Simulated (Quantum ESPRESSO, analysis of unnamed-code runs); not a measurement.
Entries from a set of simulations; values are calculated unless marked as measured.

## Vibrations at H_P in AlP (F-43m) from displaced atoms (Quantum ESPRESSO)

The cell holds 54 atoms: 27 Al, 26 P and 1 H. Its edges and angles: a = 11.679 Å, b = 11.679 Å, c = 11.679 Å, α = 60.0°, β = 60.0°, γ = 60.0°. It derives from AlP. Nearest the centre at fractional (0.417, 0.417, 0.417): H28 at 1.18 Å, Al33 at 2.37 Å, Al45 at 2.38 Å, Al29 at 2.57 Å, Al27 at 2.57 Å, P16 at 3.76 Å, P40 at 3.77 Å, P30 at 3.86 Å. The cell carries charge +1.

```yaml
method: Quantum ESPRESSO plane-wave DFT, PBE, GBRV 1.5 PBE potentials; relaxation of all atoms of a defect supercell at fixed charge in a uniform background (and 2 further levels or steps)
program: Quantum ESPRESSO 7.5 and analysis of the unnamed code runs 0.2.0
settings_of_one_run: cutoff 612.256 eV, 114 bands, valence H: 1.0, Al: 3.0, P: 5.0 e, potential kinds H: us, Al: us, P: us
cost: 43 runs, 1.7 h in all on 4 MPI ranks of Arm Neoverse V1, shared host (the runs of this entry)
notes: The cell carries charge +1 in a uniform background. The program’s warnings: negative rho. Limits: harmonic modes at zero temperature, one cell at the zone centre, and PBE’s own bond lengths, which move frequencies by a few per cent; hydrogen in a bridge or a short hydrogen bond is strongly anharmonic, and modes on the outer displaced atoms depend on the cut.
atoms_displaced: 7
highest_modes: 869, 646, 642, 429 cm⁻¹
highest_mode_lies_on: H28, share 0.98
```

The highest mode lies at 869 cm⁻¹, with a share of 0.98 on H28. In the relaxed cell the nearest neighbours of H28 are Al45 at 1.86 Å, Al33 at 1.86 Å and P46 at 3.18 Å.

[Logs are printed without paths, hosts, clocks, repeated set-up lines and the standing remarks that a program may print on its own settings, such as how far it seeks lower states.]

[Hosts, paths, dates, database ids (printed as entryN), source tags and the programs' standing remarks are cut or masked in the printed files.]
